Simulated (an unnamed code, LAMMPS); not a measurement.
**K+ BF4- in vinylene carbonate and gamma-butyrolactone and propylene carbonate on LiCl(100) at 330 K (161 atoms) in motion**

Aim: follow K+ BF4- in vinylene carbonate and gamma-butyrolactone and propylene carbonate on LiCl(100) at 330 K (161 atoms) for a short time with forces from DFT, then look at structure and electrons in the last frame.

Calculated with the unnamed code; Kohn-Sham DFT, LDA, PAW (set soft_2), plane waves.

## (1) The starting structure

The cell holds 161 atoms: 32 Li, 32 Cl, 25 C, 18 O, 30 H, 4 B, 16 F and 4 K. Its edges and angles: a = 10.280 Å, b = 10.280 Å, c = 22.120 Å, α = 90.0°, β = 90.0°, γ = 90.0°. It derives from LiCl (LiCl(100), 4 layers, 2 x 2 surface cells, a = 5.14 A). 3 vinylene carbonate, 3 gamma-butyrolactone, 1 propylene carbonate, 4 K+, 4 BF4- placed at random, at 1.49 g/cm³, on a fixed slab of LiCl(100), 4 layers, 2 x 2 surface cells, a = 5.14 Å, filling the gap to the slab's periodic image; overlaps pushed apart, then 10 ps at 550 K with stiff harmonic cages for PF6 and BF4 with UFF radii; Joung-Cheatham ions (J. Phys. Chem. B 112, 9020 (2008)); MMFF94 bonds, angles, torsions, charges and radii (Halgren, J. Comput. Chem. 17, 490 (1996)) in harmonic and 12-6 forms; charges of ions scaled by 0.8. Snapshot after 30 ps at 330 K and fixed volume. Regions: solid, 64 atoms (32 Li and 32 Cl); liquid, 97 atoms (25 C, 18 O, 30 H, 4 B, 16 F and 4 K).

Limits known from the start: The network of contacts between molecules at the start is that of the classical potential that made the cell. The functional has no dispersion term, which matters for the binding between molecules or layers, where LDA binds through overlap of densities alone. The Brillouin zone is sampled at Γ only, in a cell whose shortest periodic width is 10 Å.

## (2) How the cell was made

A classical potential supplies the starting structure, since it reaches far longer times than DFT.

This step: classical MD, stiff harmonic cages for PF6 and BF4 with UFF radii; Joung-Cheatham ions (J. Phys. Chem. B 112, 9020 (2008)); MMFF94 bonds, angles, torsions, charges and radii (Halgren, J. Comput. Chem. 17, 490 (1996)) in harmonic and 12-6 forms; charges of ions scaled by 0.8 (LAMMPS 22 Jul 2025 - Update 4).

Contents of in.lmp:

```
# K+ BF4- in vinylene carbonate and gamma-butyrolactone and propylene carbonate on LiCl(100)
units real
atom_style full
boundary p p p
bond_style harmonic
angle_style harmonic
dihedral_style opls
improper_style harmonic
special_bonds lj 0 0 0.5 coul 0 0 0.75
read_data data.lmp
group solid id <= 64
group liq subtract all solid
fix hold solid setforce 0 0 0
neigh_modify exclude group solid solid
neigh_modify delay 0 every 1 check yes one 4000
comm_modify cutoff 12.0
timestep 0.5
thermo_style custom step time temp pe press density
compute tl liq temp
thermo_modify temp tl
thermo_modify norm yes
# push overlapping molecules apart
pair_style soft 2.6
pair_coeff * * 0.0
variable a equal ramp(1,60)
fix ad all adapt 1 pair soft a * * v_a
velocity liq create 550 720197 mom yes dist gaussian
fix lim liq nve/limit 0.03
fix lan liq langevin 550 550 50 720198 zero yes
thermo 1000
run 3000 post no
unfix ad
pair_style lj/cut/coul/long 9.0
pair_modify mix arithmetic
# [... 29 lines left out ...]
compute msd liq msd com yes
thermo 7500
fix md liq nvt temp 330 330 100
run 30000 post no
print "== T330: mean square displacement over the hold $(c_msd[4]:%.2f) A^2"
unfix md
uncompute msd
write_dump all custom T330.dump id type xs ys zs modify sort id
```

Run with:

```
> lmp -in in.lmp -log none -nocite
```

What it wrote:

```text
LAMMPS (22 Jul 2025 - Update 4)
Reading data file ...
  orthogonal box = (0 0 0) to (10.28 10.28 22.11963)
  161 atoms
  orthogonal box = (0 0 0) to (10.28 10.28 22.11963)
  113 bonds
  122 angles
  148 dihedrals
  13 impropers
WARNING: Temperature for thermo pressure is not for group all
WARNING: Bond/angle/dihedral extent > half of periodic box length
   Step          Time           Temp          PotEng         Press         Density
         0   0              550            0.2602662      2485.1189      1.7607136
      1000   500            546.58954      1.0709124      12481.48       1.7607136
      2000   1000           538.6505       1.0884854      9648.6112      1.7607136
      3000   1500           449.20632      0.87140711     14682.24       1.7607136
WARNING: Bond/angle/dihedral extent > half of periodic box length
[... 40 lines left out ...]
   Step          Time           Temp          PotEng         Press         Density
[... 4 lines left out ...]
WARNING: Bond/angle/dihedral extent > half of periodic box length
WARNING: Neighbor exclusions used with KSpace solver may give inconsistent Coulombic energies
WARNING: Bond/angle/dihedral extent > half of periodic box length
   Step          Time           Temp          PotEng         Press         Density
[... 2 lines left out ...]
     30000   29000          265.03259     -25.236591      1881.7643      1.7607136
     37500   36500          308.70897     -25.315735      4197.8294      1.7607136
     45000   44000          354.04155     -25.22272       2835.7324      1.7607136
     47000   46000          280.83368     -25.15082       306.26953      1.7607136
WARNING: Bond/angle/dihedral extent > half of periodic box length
== T330: mean square displacement over the hold 1.09 A^2
```

The input also reads data.lmp (atoms, bonds and types; not printed here).

## (3) Single point at the start

The forces at the start show how far the geometry lies from a minimum of this functional.

Contents of input.yaml:

```yaml
crystal:
  lattice:
    - [10.28, 0.0, 0.0]
    - [0.0, 10.28, 0.0]
    - [0.0, 0.0, 22.11963]
  atoms:
    - { symbol: Li, position: [0.0, 0.0, 0.0] }
    - { symbol: Cl, position: [0.25, 0.0, 0.0] }
    - { symbol: Li, position: [0.0, 0.25, 0.11619] }
    - { symbol: Cl, position: [0.25, 0.25, 0.11619] }
    - { symbol: Li, position: [0.25, 0.0, 0.11619] }
    - { symbol: Cl, position: [0.0, 0.0, 0.11619] }
    - { symbol: Li, position: [0.25, 0.25, 0.0] }
    - { symbol: Cl, position: [0.0, 0.25, 0.0] }
    - { symbol: Li, position: [0.0, 0.0, 0.23237] }
    - { symbol: Cl, position: [0.25, 0.0, 0.23237] }
    - { symbol: Li, position: [0.0, 0.25, 0.34856] }
    - { symbol: Cl, position: [0.25, 0.25, 0.34856] }
    - { symbol: Li, position: [0.25, 0.0, 0.34856] }
    - { symbol: Cl, position: [0.0, 0.0, 0.34856] }
    - { symbol: Li, position: [0.25, 0.25, 0.23237] }
    - { symbol: Cl, position: [0.0, 0.25, 0.23237] }
    - { symbol: Li, position: [0.0, 0.5, 0.0] }
    - { symbol: Cl, position: [0.25, 0.5, 0.0] }
    - { symbol: Li, position: [0.0, 0.75, 0.11619] }
    - { symbol: Cl, position: [0.25, 0.75, 0.11619] }
    - { symbol: Li, position: [0.25, 0.5, 0.11619] }
    - { symbol: Cl, position: [0.0, 0.5, 0.11619] }
    - { symbol: Li, position: [0.25, 0.75, 0.0] }
    - { symbol: Cl, position: [0.0, 0.75, 0.0] }
    - { symbol: Li, position: [0.0, 0.5, 0.23237] }
    - { symbol: Cl, position: [0.25, 0.5, 0.23237] }
    - { symbol: Li, position: [0.0, 0.75, 0.34856] }
    - { symbol: Cl, position: [0.25, 0.75, 0.34856] }
    - { symbol: Li, position: [0.25, 0.5, 0.34856] }
    - { symbol: Cl, position: [0.0, 0.5, 0.34856] }
    - { symbol: Li, position: [0.25, 0.75, 0.23237] }
    - { symbol: Cl, position: [0.0, 0.75, 0.23237] }
    [... 123 atom lines left out ...]
    - { symbol: F, position: [0.27427, 0.52794, 0.81756] }
    - { symbol: F, position: [0.17717, 0.70057, 0.7698] }
    - { symbol: K, position: [0.7938, 0.03966, 0.57425] }
    - { symbol: K, position: [0.27298, 0.28981, 0.48821] }
    - { symbol: K, position: [0.48296, 0.72347, 0.84489] }
    - { symbol: K, position: [0.47458, 0.88079, 0.56263] }
kpoints:
  mp_grid: { grid: [1, 1, 1] }
hamiltonian:
  xc: lda
scf:
  occupations: { method: gaussian, width: 0.05 }
output:
  forces: true
```

Run with:

```
> dft run input.yaml --threads 4 --pin off --max-ram 8192MiB --backend cpu --events-out ev --progress --plain --runs-dir out
```

What it wrote:

```text
Engine: dft, x86_64-unknown-linux-gnu
Pseudopotentials: kind: paw
Pseudopotential: Li, paw, valence charge 3, recommended cutoff 420 eV (normal), Li.paw
Pseudopotential: Cl, paw, valence charge 7, recommended cutoff 420 eV (normal), Cl.paw
Pseudopotential: C, paw, valence charge 4, recommended cutoff 420 eV (normal), C.paw
Pseudopotential: O, paw, valence charge 6, recommended cutoff 420 eV (normal), O.paw
Pseudopotential: H, paw, valence charge 1, recommended cutoff 420 eV (normal), H.paw
Pseudopotential: B, paw, valence charge 3, recommended cutoff 420 eV (normal), B.paw
Pseudopotential: F, paw, valence charge 7, recommended cutoff 420 eV (normal), F.paw
Pseudopotential: K, paw, valence charge 9, recommended cutoff 420 eV (normal), K.paw
[... 3 lines on functional and potentials left out ...]
Crystal: 161 atoms, lattice volume = 2337.567 Å³
Basis set: ecut = 420 eV, 45725 PW (Γ)
Bands: 520, of which v1, the nominal top of the filled ones, is band 359 counted from 1 (358 counted from 0)
Symmetry: 1 space group operations
Space group: P1 (ITA 1), of the structure as read, at distance tolerance 1.3e-4 Å
k-points: 1
[... 23 lines on functional and potentials left out ...]
Initial density: superposition of atomic densities (neutral atoms: chi_scale 0, normalization atom), corrected by the library's trained network
Initial wavefunctions: pseudopotential atomic-orbital guess
Functional: x = slater, c = lda
SCF iter   1: F=—  HF=-75808.252620 eV  |F-HF|=—  |Δ(HF+E_count)|=         —  Δρ=9.94e-3  dr2=1.98e0  ethr=1.77e-3  ⟨swp⟩=6.0  Hψ=2284  notcnv=0  defer=112
preconditioner: auto → Resta (q_TF=auto, 2.241 Å⁻¹)  ε∞=2.9  [insulator: Δε(μ)=3.980 eV  Ē_g=13.341 eV  σ=0.050 eV  W_gap=1.00  n_scr=450 (ndim 8)  ℏωp=18.6 eV  f_vac=0.136  D(μ)=0.00/eV (n_scr^D=0)  ε∞_Penn≈2.9]
SCF iter   2: F=—  HF=-75807.591827 eV  |F-HF|=—  |Δ(HF+E_count)|=   6.61e-1  Δρ=4.03e-3  dr2=3.25e-1  ethr=2.75e-4  ⟨swp⟩=3.0  Hψ=926  notcnv=0  defer=157
SCF iter   3: F=—  HF=-75807.483190 eV  |F-HF|=—  |Δ(HF+E_count)|=   1.09e-1  Δρ=1.80e-3  dr2=9.81e-2  ethr=4.52e-5  ⟨swp⟩=3.0  Hψ=694  notcnv=0  defer=53
automatic band count: iteration 3 solves 416 bands in place of 520: the levels show a gap, and the empty bands left out lie too high to hold charge; the band table lists the bands solved (type scf.n_extra_bands for more)
SCF iter   4: F=—  HF=-75807.453096 eV  |F-HF|=—  |Δ(HF+E_count)|=   3.01e-2  Δρ=7.44e-4  dr2=1.69e-2  ethr=1.37e-5  ⟨swp⟩=3.0  Hψ=814  notcnv=0  defer=49
SCF iter   5: F=—  HF=-75807.449177 eV  |F-HF|=—  |Δ(HF+E_count)|=   3.92e-3  Δρ=4.06e-4  dr2=5.02e-3  ethr=2.35e-6  ⟨swp⟩=3.0  Hψ=801  notcnv=0  defer=49
SCF iter   6: F=—  HF=-75807.447798 eV  |F-HF|=—  |Δ(HF+E_count)|=   1.38e-3  Δρ=1.19e-4  dr2=5.72e-4  ethr=7.00e-7  ⟨swp⟩=2.0  Hψ=664  notcnv=0  defer=49
SCF iter   7: F=—  HF=-75807.447708 eV  |F-HF|=—  |Δ(HF+E_count)|=   9.01e-5  Δρ=7.06e-5  dr2=1.15e-4  ethr=7.97e-8  ⟨swp⟩=3.0  Hψ=691  notcnv=0  defer=49
SCF iter   8: F=—  HF=-75807.447707 eV  |F-HF|=—  |Δ(HF+E_count)|=   9.07e-7  Δρ=2.55e-5  dr2=1.56e-5  ethr=1.60e-8  ⟨swp⟩=3.0  Hψ=691  notcnv=0  defer=49
SCF iter   9: F=—  HF=-75807.449319 eV  |F-HF|=—  |Δ(HF+E_count)|=   1.61e-3  Δρ=1.28e-5  dr2=3.44e-6  ethr=2.17e-9  ⟨swp⟩=3.0  Hψ=738  notcnv=0  defer=49
SCF iter  10: F=—  HF=-75807.449319 eV  |F-HF|=—  |Δ(HF+E_count)|=   4.93e-8  Δρ=4.53e-6  dr2=4.61e-7  ethr=4.79e-10  ⟨swp⟩=3.0  Hψ=691  notcnv=0  defer=49
SCF iter  11: F=-75807.449319 eV  HF=-75807.449319 eV  |F-HF|=1.41e-8  |Δ(HF+E_count)|=   1.51e-7  Δρ=1.61e-6  dr2=6.87e-8  ethr=1.39e-11  ⟨swp⟩=4.0  Hψ=1432  notcnv=0
SCF 1 converged in 11 iterations: F = -75807.449319 eV  dr2 = 6.87e-8
  greatest PAW one-centre occupation: 1.000 electrons in one spin orbital (limit 2), on the Li atom at site 40 (counted from 0), in its partial waves of l = 0
SCF converged after 11 iterations
Free energy (F): -75807.449319 eV
Harris-Foulkes:  -75807.449319 eV  (|F-HF|=1.41e-8)
Internal energy: -75807.449319 eV  (E = F + TS)
E sigma→0 (E₀):  -75807.449319 eV
Fermi energy:    2.386510 eV
--- Per-component energies (eV) ---
  E_band       = -7012.690644
  E_kinetic    = 16152.430900
  E_local      = -52229.602806  (includes V_loc(G=0)·N_el)
  E_nonlocal   = 2888.859950
  E_hartree    = 19393.437953
  E_xc         = -8362.815233
  E_vxc        = -10211.385025  (∫ρ·V_xc dr)
  E_paw        = -31830.059015  (= ΣΔE_a)
  E_vpaw       = -2399.906309  (= ΣTr[D̂ρ^β])
  E_aug_tail   = 0.041944  (compensation charges beyond the density's cutoff)
  E_ewald      = -21832.179511
  E_core_change = 12.436499  (= ΣΔE_core)
  E_smearing   = -0.000000  (= −TS)
  E_closure    = 0.000000  (closes the sum)
  Σ components = -75807.449319   (vs F -75807.449319, Δ=0.00e0)
--- Forces (eV/Å), atoms counted from 1 ---
  atom   1  Li     0.00410608    -0.02839393     0.46674058
  atom   2  Cl    -0.13566484     0.06193482    -0.07775968
  atom   3  Li     0.00709635    -0.00582274     0.00177038
  atom   4  Cl    -0.00891044    -0.00536842    -0.01856245
  atom   5  Li    -0.00404263     0.00601156    -0.00775787
  atom   6  Cl    -0.00066984     0.00665298    -0.02008394
  atom   7  Li     0.01170768     0.06915753     0.57638299
  atom   8  Cl    -0.00468824    -0.02438595    -0.15288444
  atom   9  Li    -0.00244842    -0.00308174     0.06347902
  atom  10  Cl    -0.00835304     0.03239605    -0.01331263
  atom  11  Li    -0.08351220    -0.06784186    -0.42108756
  atom  12  Cl    -0.05604198     0.08598900     0.16047645
  atom  13  Li    -0.04331360    -0.09475196    -0.12512178
  atom  14  Cl    -0.09961978     0.00584384    -0.01558713
[...]
atom 160  K     -0.36037449     0.37218468     0.01547551
  atom 161  K      0.10168961     0.19261831     0.22795512
  max |Σ_I F_I| component: 1.91e-4 eV/Å
```

Elapsed: 20 s, on 4 threads of Intel Xeon Platinum 8375C at 2.90GHz (Ice Lake), shared host; peak memory 3.3 GiB.

The column dr2 measures how far the density is from self-consistency, as an energy; F and HF (Harris–Foulkes) agree once it is small.

Read from the output:

```
free energy            : -75807.4493 eV
free energy per atom   : -470.8537 eV/atom
SCF cycles             : 11
r.m.s. force component : 1.023 eV/Å
longest force          : 5.512 eV/Å
Fermi energy           : 2.387 eV
```

The r.m.s. force component of 1.0 eV/Å sets the starting point.

Neighbours are counted within 2.98 Å (Cl-Li), 3.57 Å (Cl-K), 1.34 Å (H-C), 1.82 Å (C-C), 1.73 Å (C-O), 3.18 Å (O-K), 1.72 Å (F-B), 3.04 Å (F-K), cutoffs set anew for this text.

Length of the force by element and coordination:

| element | coordination | atoms | mean length of the force (eV/Å) | spread | least | most |
| --- | --- | --- | --- | --- | --- | --- |
| B | all | 4 | 2.44 | 0.577 | 1.56 | 3.14 |
| C | all | 25 | 2.73 | 1.21 | 0.827 | 5.51 |
| C | 3 | 13 | 3.11 | 1.23 | 0.935 | 5.51 |
| C | 4 | 12 | 2.32 | 1.04 | 0.827 | 4.88 |
| Cl | all | 32 | 0.0871 | 0.0737 | 0.0121 | 0.293 |
| Cl | 5 | 14 | 0.133 | 0.0496 | 0.0303 | 0.210 |
| Cl | 6 | 18 | 0.0516 | 0.0697 | 0.0121 | 0.293 |
| F | all | 16 | 1.19 | 0.417 | 0.371 | 1.76 |
| F | 1 | 5 | 1.25 | 0.479 | 0.371 | 1.71 |
| F | 2 | 9 | 1.22 | 0.373 | 0.711 | 1.76 |
| F | 3 | 2 | 0.956 | 0.355 | 0.601 | 1.31 |
| H | all | 30 | 1.22 | 0.893 | 0.27 | 4.66 |
| K | all | 4 | 0.327 | 0.117 | 0.210 | 0.518 |
| K | 6 | 3 | 0.366 | 0.110 | 0.265 | 0.518 |
| K | 7 | 1 | 0.210 | 0 | 0.210 | 0.210 |
| Li | all | 32 | 0.191 | 0.178 | 0.008 | 0.581 |
| Li | 5 | 16 | 0.346 | 0.122 | 0.163 | 0.581 |
| Li | 6 | 16 | 0.0364 | 0.0234 | 0.008 | 0.0826 |
| O | all | 18 | 2.89 | 0.703 | 1.32 | 4.10 |
| O | 2 | 15 | 2.94 | 0.724 | 1.32 | 4.10 |
| O | 3 | 3 | 2.63 | 0.517 | 1.93 | 3.17 |

[end of part 1 of 3]

[Logs are printed without paths, hosts, clocks, repeated set-up lines and the standing remarks that a program may print on its own settings, such as how far it seeks lower states.]

[Hosts, paths, dates, database ids (printed as entryN), source tags and the programs' standing remarks are cut or masked in the printed files.]

[The MMFF94 radii named for the starting cell were scaled by 0.96; in molecules described by MMFF94, hydrogen bound to N, O or S took a small fixed 12-6 site in their place.]
